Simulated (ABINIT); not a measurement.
# CaF2 (Fluorite): one start, several treatments of the self-energy

Aim: compare treatments of exchange, screening and correlation for the gap of CaF2 (Fluorite).

Main program and level: ABINIT 10.8.3; PBE and many-body steps on it, plane waves.

### 1. The structure

The structure is cubic, space group Fm-3m (No. 225). Conventional cell: a = 5.462 Å, b = 5.462 Å, c = 5.462 Å, α = 90.00°, β = 90.00°, γ = 90.00°. Nearest to Ca lie 8 F at 2.37 Å. Nearest to F lie 4 Ca at 2.37 Å. Farther neighbours and most contacts between anions are not listed.

The cell and positions come from the Crystallography Open Database and are kept as given unless a step says otherwise.

### 2. Empty states on the mesh, 6×6×6 mesh, 141 bands

This step: ABINIT 10.8.3; DFT, PBE, plane waves, norm-conserving pseudopotentials.

The sums over transitions need many empty states on a uniform mesh; this step solves for them.

run.abi

```
acell 3*1.0 Angstrom
rprim 
  0.000000000000 2.731000000000 2.731000000000
  2.731000000000 0.000000000000 2.731000000000
  2.731000000000 2.731000000000 -0.000000000000
ntypat 2
znucl 20 9
natom 3
typat 1 2 2
xred 
  0.000000000000 0.000000000000 0.000000000000
  0.250000000000 0.250000000000 0.250000000000
  0.750000000000 0.750000000000 0.750000000000
pp_dirpath "pseudos"
pseudos "Ca.upf, F.upf"
ecut 36
ngkpt 6 6 6
nshiftk 1
shiftk 0 0 0
kptopt 1
chksymbreak 0
irdden 1
istwfk *1
nband 141
prtvol 0
optdriver 6
gwr_task "HDIAGO"
paral_kgb 0
occopt 1
indata_prefix "in"
outdata_prefix "out"
tmpdata_prefix "tmp"
```

On the command line:

```bash
> OMP_NUM_THREADS=1 mpirun -n 4 abinit run.abi > log
```

What it wrote:

```text
.Version 10.8.3 of ABINIT. v10.8.2 released Aug 2026.

 Symmetries : space group Fm -3 m (#225); Bravais cF (face-center cubic)
[... echo of the input left out ...]
== DATASET  1 ==================================================================
-   mpi_nproc: 4, omp_nthreads: 1 (-1 if OMP is not activated)

--- !DatasetInfo
iteration_state: {dtset: 1, }
dimensions: {natom: 3, nkpt: 16, mband: 141, nsppol: 1, nspinor: 1, nspden: 1, mpw: 2874, }
cutoff_energies: {ecut:  36.0, pawecutdg:  -1.0, }
[...]
Indirect band gap semiconductor
 Fundamental gap:     7.332 (eV)
   VBM:     1.210 (eV) at k: [ 5.0000E-01,  5.0000E-01,  0.0000E+00]
   CBM:     8.542 (eV) at k: [ 0.0000E+00,  0.0000E+00,  0.0000E+00]
 Direct gap:         7.585 (eV) at k: [ 0.0000E+00,  0.0000E+00,  0.0000E+00]

== END DATASET(S) ==============================================================
================================================================================

 -outvars: echo values of variables after computation  --------
           etotal      0.0000000000E+00
            nband         141
             nkpt          16
          spgroup         225
 [... the other variables as echoed above ...]

 Calculation completed.
```

Run time: 72 s. Hardware: 4 MPI ranks of Arm Neoverse V1, shared host; peak memory 2 GiB.

Numbers from this step:

```
gap                                                           : 7.332 eV
k of the valence top                                          : 0.5, 0.5, 0
k of the conduction bottom                                    : 0, 0, 0
least direct gap                                              : 7.585 eV
k points computed                                             : 16
lowest point of the top converged band, above the valence top : 111.6857 eV
```

On this mesh the gap is 7.332 eV.

The density comes from a self-consistent run that is not shown.

### 3. Screening, 6×6×6 mesh, 133 bands, screening to 190.5 eV

The RPA dielectric matrix is built and inverted for each q.

This step: RPA screening on PBE, plane waves, norm-conserving pseudopotentials.

run.abi, as its differences from that of step 2:

```diff
@@ -21,10 +21,11 @@
 chksymbreak 0
-irdden 1
 istwfk *1
-nband 141
-prtvol 0
-optdriver 6
-gwr_task "HDIAGO"
-paral_kgb 0
 occopt 1
+irdwfk 1
+optdriver 3
+nband 133
+ecuteps 7
+inclvkb 2
+awtr 1
+symchi 1
 indata_prefix "in"
```

What it wrote:

```text
.Version 10.8.3 of ABINIT. v10.8.2 released Aug 2026.

 Symmetries : space group Fm -3 m (#225); Bravais cF (face-center cubic)
[... echo of the input left out ...]
== DATASET  1 ==================================================================
-   mpi_nproc: 4, omp_nthreads: 1 (-1 if OMP is not activated)

--- !DatasetInfo
iteration_state: {dtset: 1, }
dimensions: {natom: 3, nkpt: 16, mband: 133, nsppol: 1, nspinor: 1, nspden: 1, mpw: 2874, }
cutoff_energies: {ecut:  36.0, pawecutdg:  -1.0, }
electrons: {nelect:   2.40000000E+01, charge:   0.00000000E+00, occopt:   1.00000000E+00, tsmear:   1.00000000E-02, }

 SCREENING: Calculation of the susceptibility and dielectric matrices

 Based on a program developped by R.W. Godby, V. Olevano, G. Onida, and L. Reining.
 Incorporated in ABINIT by V. Olevano, G.-M. Rignanese, and M. Torrent.
.Using double precision arithmetic ; gwpc =  8

[... cell and pseudopotentials left out ...]
--------------------------------------------------------------------------------

 ==== K-mesh for the wavefunctions ====
 Number of points in the irreducible wedge :    16
[... list of points left out ...]
 Together with 48 symmetry operations and time-reversal symmetry
 yields   216 points in the full Brillouin Zone.

 ==== Q-mesh for the screening function ====
 Number of points in the irreducible wedge :    16
[... list of points left out ...]
 Together with 48 symmetry operations and time-reversal symmetry
 yields   216 points in the full Brillouin Zone.

 setmesh: FFT mesh size selected  =    30x   30x   30
          total number of points  =        27000

 vcoul_init : cutoff-mode = AUXILIARY_FUNCTION
 q-points for optical limit:   1
     1)      0.000010    0.000020    0.000030

- screening: taking advantage of time-reversal symmetry
- Maximum band index for partially occupied states nbvw = 12
- Remaining bands to be divided among processors   nbcw = 121
- Number of bands treated by each node ~30

 Number of electrons calculated from density =   24.0000; Expected =   24.0000
 average of density, n =  0.087301
 r_s =    1.3984
 omega_plasma =   28.5013 [eV]

 calculating chi0 at frequencies [eV] :
  1    0.000000E+00    0.000000E+00
  2    0.000000E+00    2.850135E+01

--------------------------------------------------------------------------------
  q-point number  1        q = ( 0.000000, 0.000000, 0.000000) [r.l.u.]
--------------------------------------------------------------------------------
[... chi0 elements left out ...]
 For q-point:  0.000010 0.000020 0.000030
  dielectric constant =   2.1793
  dielectric constant without local fields =   2.3639

  Average fulfillment of the sum rule on Im[epsilon] for q-point    1 :     68.27  [%]
[... wings left out ...]
  q-point number  2        q = ( 0.166667, 0.000000, 0.000000) [r.l.u.]
--------------------------------------------------------------------------------
[... chi0 elements left out ...]
  Average fulfillment of the sum rule on Im[epsilon] for q-point    2 :     79.61  [%]

 [... 14 further q-points ...]
```

Wall time 4.5 min (4 MPI ranks); peak memory 1.7 GiB.

Numbers from this step:

```yaml
eps_infinity_with_local_fields_on_this_mesh_along_the_program_s_q_direction: 2.179
the_same_without_local_fields: 2.364
plasma_frequency: 28.50 eV
plane_waves_in_the_screening_matrix: 259
```

Local fields lower ε∞ by 8 %.

### 4. G0W0, Godby-Needs plasmon pole

The self-energy is evaluated for the states that the input lists, and the levels follow from it, in one-shot runs by the linearised quasiparticle equation.

This step: G0W0 on PBE, plane waves, norm-conserving pseudopotentials.

run.abi, as its differences from that of step 3:

```diff
@@ -24,8 +24,17 @@
 irdwfk 1
-optdriver 3
+optdriver 4
 nband 133
+gwcalctyp 0
+ecutsigx 36
+symsigma 1
+nkptgw 2
+kptgw 
+  0.5000000000 0.5000000000 0.0000000000
+  0.0000000000 0.0000000000 0.0000000000
+bdgw 
+  10 14
+  10 15
 ecuteps 7
-inclvkb 2
-awtr 1
-symchi 1
+irdscr 1
+ppmodel 1
 indata_prefix "in"
```

What it wrote:

```text
.Version 10.8.3 of ABINIT. v10.8.2 released Aug 2026.

 Symmetries : space group Fm -3 m (#225); Bravais cF (face-center cubic)
[... echo of the input left out ...]
== DATASET  1 ==================================================================
-   mpi_nproc: 4, omp_nthreads: 1 (-1 if OMP is not activated)

--- !DatasetInfo
iteration_state: {dtset: 1, }
dimensions: {natom: 3, nkpt: 16, mband: 133, nsppol: 1, nspinor: 1, nspden: 1, mpw: 2874, }
cutoff_energies: {ecut:  36.0, pawecutdg:  -1.0, }
electrons: {nelect:   2.40000000E+01, charge:   0.00000000E+00, occopt:   1.00000000E+00, tsmear:   1.00000000E-02, }

 SIGMA: Calculation of the GW corrections

 Based on a program developped by R.W. Godby, V. Olevano, G. Onida, and L. Reining.
 Incorporated in ABINIT by V. Olevano, G.-M. Rignanese, and M. Torrent.
.Using double precision arithmetic ; gwpc =  8

[... cell and pseudopotentials left out ...]
--------------------------------------------------------------------------------

 ==== K-mesh for the wavefunctions ====
 Number of points in the irreducible wedge :    16
[... list of points left out ...]
 Together with 48 symmetry operations and time-reversal symmetry
 yields   216 points in the full Brillouin Zone.

 ==== Q-mesh for screening function ====
 Number of points in the irreducible wedge :    16
[... list of points left out ...]
 Together with 48 symmetry operations and time-reversal symmetry
 yields   216 points in the full Brillouin Zone.

 vcoul_init : cutoff-mode = AUXILIARY_FUNCTION
 q-points for optical limit:   1
     1)      0.000010    0.000020    0.000030
 setmesh: FFT mesh size selected  =    40x   40x   40
          total number of points  =        64000

 Number of electrons calculated from density =   24.0000; Expected =   24.0000
 average of density, n =  0.087301
 r_s =    1.3984
 omega_plasma =   28.5013 [eV]

 === KS Band Gaps ===
  >>>> For spin  1
   Minimum direct gap =   7.5850 [eV], located at k-point      :   0.0000  0.0000  0.0000
   Fundamental gap    =   7.3322 [eV], Top of valence bands at :   0.5000  0.5000  0.0000
                                       Bottom of conduction at :   0.0000  0.0000  0.0000
 SIGMA fundamental parameters:
 PLASMON POLE MODEL  1
 number of plane-waves for SigmaX                 2741
 number of plane-waves for SigmaC and W            259
 number of plane-waves for wavefunctions          2741
 number of bands                                   133
 number of independent spin polarizations            1
 number of spinorial components                      1
 number of k-points in IBZ                          16
 number of q-points in IBZ                          16
 number of symmetry operations                      48
 number of k-points in BZ                          216
 number of q-points in BZ                          216
 number of frequencies for dSigma/dE                 9
 frequency step for dSigma/dE [eV]                0.25
 number of omega for Sigma on real axis              0
 max omega for Sigma on real axis  [eV]           0.00
 zcut for avoiding poles [eV]                     0.10

 EPSILON^-1 parameters (SCR file):
 dimension of the eps^-1 matrix on file            259
 dimension of the eps^-1 matrix used               259
 number of plane-waves for wavefunctions          2741
 number of bands                                   133
 number of q-points in IBZ                          16
 number of frequencies                               2
 number of real frequencies                          1
 number of imag frequencies                          1

 matrix elements of self-energy operator (all in [eV])

 Perturbative Calculation

--- !SelfEnergy_ee
iteration_state: {dtset: 1, }
kpoint     : [   0.500,    0.500,    0.000, ]
spin       : 1
KS_gap     :    8.145
QP_gap     :   12.498
Delta_QP_KS:    4.353
data: !SigmaeeData |
     Band     E0 <VxcDFT>   SigX SigC(E0)      Z dSigC/dE  Sig(E)    E-E0       E
       10   0.851 -22.573 -30.137   4.972   0.814  -0.228 -24.684  -2.112  -1.261
       11   0.851 -22.573 -30.137   4.972   0.814  -0.228 -24.684  -2.112  -1.261
       12   1.210 -23.182 -30.767   5.057   0.814  -0.229 -25.239  -2.057  -0.848
       13   9.354 -13.312  -7.386  -3.307   0.877  -0.141 -11.016   2.296  11.650
       14  10.751 -15.901  -8.408  -3.915   0.873  -0.146 -12.779   3.122  13.873

--- !SelfEnergy_ee
iteration_state: {dtset: 1, }
kpoint     : [   0.000,    0.000,    0.000, ]
spin       : 1
KS_gap     :    7.585
QP_gap     :   10.623
Delta_QP_KS:    3.038
data: !SigmaeeData |
     Band     E0 <VxcDFT>   SigX SigC(E0)      Z dSigC/dE  Sig(E)    E-E0       E
       10   0.957 -22.744 -30.353   4.999   0.814  -0.228 -24.870  -2.126  -1.169
       11   0.957 -22.744 -30.353   4.999   0.814  -0.228 -24.870  -2.126  -1.169
       12   0.957 -22.744 -30.353   4.999   0.814  -0.228 -24.870  -2.126  -1.169
       13   8.542  -9.286  -5.120  -3.141   0.890  -0.124  -8.373   0.912   9.454
       14  10.399 -14.763  -7.265  -3.970   0.875  -0.143 -11.677   3.086  13.485
       15  10.399 -14.763  -7.265  -3.970   0.875  -0.143 -11.677   3.086  13.485

== END DATASET(S) ==============================================================
================================================================================

 -outvars: echo values of variables after computation  --------
           etotal      0.0000000000E+00
            nband         133
             nkpt          16
          spgroup         225
 [... the other variables as echoed above ...]

 Calculation completed.
```

Wall time 31 s (4 MPI ranks); peak memory 1.7 GiB.

This step gave:

```
G0W0 gap on the points computed              : 10.30 eV
starting gap on the mesh                     : 7.332 eV
k of the valence top                         : 0.5, 0.5, 0
k of the conduction bottom                   : 0, 0, 0
Z at the valence top                         : 0.814
Z at the conduction bottom                   : 0.89
least direct G0W0 gap on the computed points : 10.62 eV
```

The gap on the mesh goes from 7.33 eV to 10.30 eV, a correction of +2.97 eV.

### 5. G0W0, Hybertsen-Louie plasmon pole

run.abi, as its differences from that of step 4:

```diff
@@ -38,3 +38,3 @@
 irdscr 1
-ppmodel 1
+ppmodel 2
 indata_prefix "in"
```

What it wrote:

```text
.Version 10.8.3 of ABINIT. v10.8.2 released Aug 2026.

 Symmetries : space group Fm -3 m (#225); Bravais cF (face-center cubic)
[... echo of the input left out ...]
== DATASET  1 ==================================================================
-   mpi_nproc: 4, omp_nthreads: 1 (-1 if OMP is not activated)

--- !DatasetInfo
iteration_state: {dtset: 1, }
dimensions: {natom: 3, nkpt: 16, mband: 133, nsppol: 1, nspinor: 1, nspden: 1, mpw: 2874, }
cutoff_energies: {ecut:  36.0, pawecutdg:  -1.0, }
electrons: {nelect:   2.40000000E+01, charge:   0.00000000E+00, occopt:   1.00000000E+00, tsmear:   1.00000000E-02, }

 SIGMA: Calculation of the GW corrections

 Based on a program developped by R.W. Godby, V. Olevano, G. Onida, and L. Reining.
 Incorporated in ABINIT by V. Olevano, G.-M. Rignanese, and M. Torrent.
.Using double precision arithmetic ; gwpc =  8

[... cell and pseudopotentials left out ...]
--------------------------------------------------------------------------------

 ==== K-mesh for the wavefunctions ====
 Number of points in the irreducible wedge :    16
[... list of points left out ...]
 Together with 48 symmetry operations and time-reversal symmetry
 yields   216 points in the full Brillouin Zone.

 ==== Q-mesh for screening function ====
 Number of points in the irreducible wedge :    16
[... list of points left out ...]
 Together with 48 symmetry operations and time-reversal symmetry
 yields   216 points in the full Brillouin Zone.

 vcoul_init : cutoff-mode = AUXILIARY_FUNCTION
 q-points for optical limit:   1
     1)      0.000010    0.000020    0.000030
 setmesh: FFT mesh size selected  =    40x   40x   40
          total number of points  =        64000

 Number of electrons calculated from density =   24.0000; Expected =   24.0000
[...]
number of omega for Sigma on real axis              0
 max omega for Sigma on real axis  [eV]           0.00
 zcut for avoiding poles [eV]                     0.10

 EPSILON^-1 parameters (SCR file):
 dimension of the eps^-1 matrix on file            259
 dimension of the eps^-1 matrix used               259
 number of plane-waves for wavefunctions          2741
 number of bands                                   133
 number of q-points in IBZ                          16
 number of frequencies                               2
 number of real frequencies                          1
 number of imag frequencies                          1

 matrix elements of self-energy operator (all in [eV])

 Perturbative Calculation

--- !SelfEnergy_ee
iteration_state: {dtset: 1, }
kpoint     : [   0.500,    0.500,    0.000, ]
spin       : 1
KS_gap     :    8.145
QP_gap     :   13.148
Delta_QP_KS:    5.003
data: !SigmaeeData |
     Band     E0 <VxcDFT>   SigX SigC(E0)      Z dSigC/dE  Sig(E)    E-E0       E
       10   0.851 -22.573 -30.137   4.239   0.878  -0.139 -25.492  -2.919  -2.068
       11   0.851 -22.573 -30.137   4.239   0.878  -0.139 -25.492  -2.919  -2.068
       12   1.210 -23.182 -30.767   4.326   0.877  -0.140 -26.041  -2.859  -1.650
[...]
--- !SelfEnergy_ee
iteration_state: {dtset: 1, }
kpoint     : [   0.000,    0.000,    0.000, ]
spin       : 1
KS_gap     :    7.585
QP_gap     :   11.225
Delta_QP_KS:    3.640
data: !SigmaeeData |
     Band     E0 <VxcDFT>   SigX SigC(E0)      Z dSigC/dE  Sig(E)    E-E0       E
[...]
14  10.399 -14.763  -7.265  -4.242   0.904  -0.107 -11.821   2.942  13.342
       15  10.399 -14.763  -7.265  -4.242   0.904  -0.107 -11.821   2.942  13.342

== END DATASET(S) ==============================================================
================================================================================

 -outvars: echo values of variables after computation  --------
           etotal      0.0000000000E+00
            nband         133
             nkpt          16
          spgroup         225
 [... the other variables as echoed above ...]

 Calculation completed.
```

It took 30 s on 4 MPI ranks; peak memory 1.7 GiB.

This step gave:

| Item | Value |
| --- | --- |
| G0W0 gap on the points computed | 10.91 eV |
| starting gap on the mesh | 7.332 eV |
| k of the valence top | 0.5, 0.5, 0 |
| k of the conduction bottom | 0, 0, 0 |
| Z at the valence top | 0.877 |
| Z at the conduction bottom | 0.918 |
| least direct G0W0 gap on the computed points | 11.23 eV |

Against G0W0 in ABINIT (6×6×6 mesh, 133 bands, screening to 190.5 eV, Godby-Needs plasmon pole), the gap moves by +0.603 eV.

### 6. G0W0, von der Linden-Horsch plasmon pole

run.abi, as its differences from that of step 5:

```diff
@@ -38,3 +38,3 @@
 irdscr 1
-ppmodel 2
+ppmodel 3
 indata_prefix "in"
```

What it wrote:

```text
.Version 10.8.3 of ABINIT. v10.8.2 released Aug 2026.

 Symmetries : space group Fm -3 m (#225); Bravais cF (face-center cubic)
[... echo of the input left out ...]
== DATASET  1 ==================================================================
-   mpi_nproc: 4, omp_nthreads: 1 (-1 if OMP is not activated)

--- !DatasetInfo
iteration_state: {dtset: 1, }
dimensions: {natom: 3, nkpt: 16, mband: 133, nsppol: 1, nspinor: 1, nspden: 1, mpw: 2874, }
cutoff_energies: {ecut:  36.0, pawecutdg:  -1.0, }
[...]
Band     E0 <VxcDFT>   SigX SigC(E0)      Z dSigC/dE  Sig(E)    E-E0       E
[...]
14  10.399 -14.763  -7.265  -4.227   0.925  -0.081 -11.736   3.027  13.427
       15  10.399 -14.763  -7.265  -4.227   0.925  -0.081 -11.736   3.027  13.427

== END DATASET(S) ==============================================================
================================================================================

 -outvars: echo values of variables after computation  --------
           etotal      0.0000000000E+00
            nband         133
             nkpt          16
          spgroup         225
 [... the other variables as echoed above ...]

 Calculation completed.
```

The job ended after 13 s (4 MPI ranks; peak memory 1.6 GiB).

Numbers from this step:

```yaml
g0w0_gap_on_the_points_computed: 10.54 eV
starting_gap_on_the_mesh: 7.332 eV
k_of_the_valence_top: 0.5, 0.5, 0
k_of_the_conduction_bottom: 0, 0, 0
least_direct_g0w0_gap_on_the_computed_points: 10.88 eV
```

Against G0W0 in ABINIT (6×6×6 mesh, 133 bands, screening to 190.5 eV, Godby-Needs plasmon pole), the gap moves by +0.235 eV.

[end of part 1 of 2]

[Paths, hosts, dates, memory and timing lines, banners, echoed tables and standing remarks are left out of the program output.]

[Logs are printed without paths, hosts, clocks, repeated set-up lines and the standing remarks that a program may print on its own settings, such as how far it seeks lower states.]

[Runs of the session that timed out or met a known fault of the program may be left out.]

[Hosts, paths, dates, database ids (printed as entryN), source tags and the programs' standing remarks are cut or masked in the printed files.]

[G0W0 gaps are taken among the corrected bands and points alone; a level outside them can change the order at an edge.]

[Where the unnamed code stands beside ABINIT at settings called matched, ABINIT's density can come from a denser mesh and the files from another edition; pairs whose starting gaps differed by over 0.03 eV were left out, so agreement reads better than it is.]
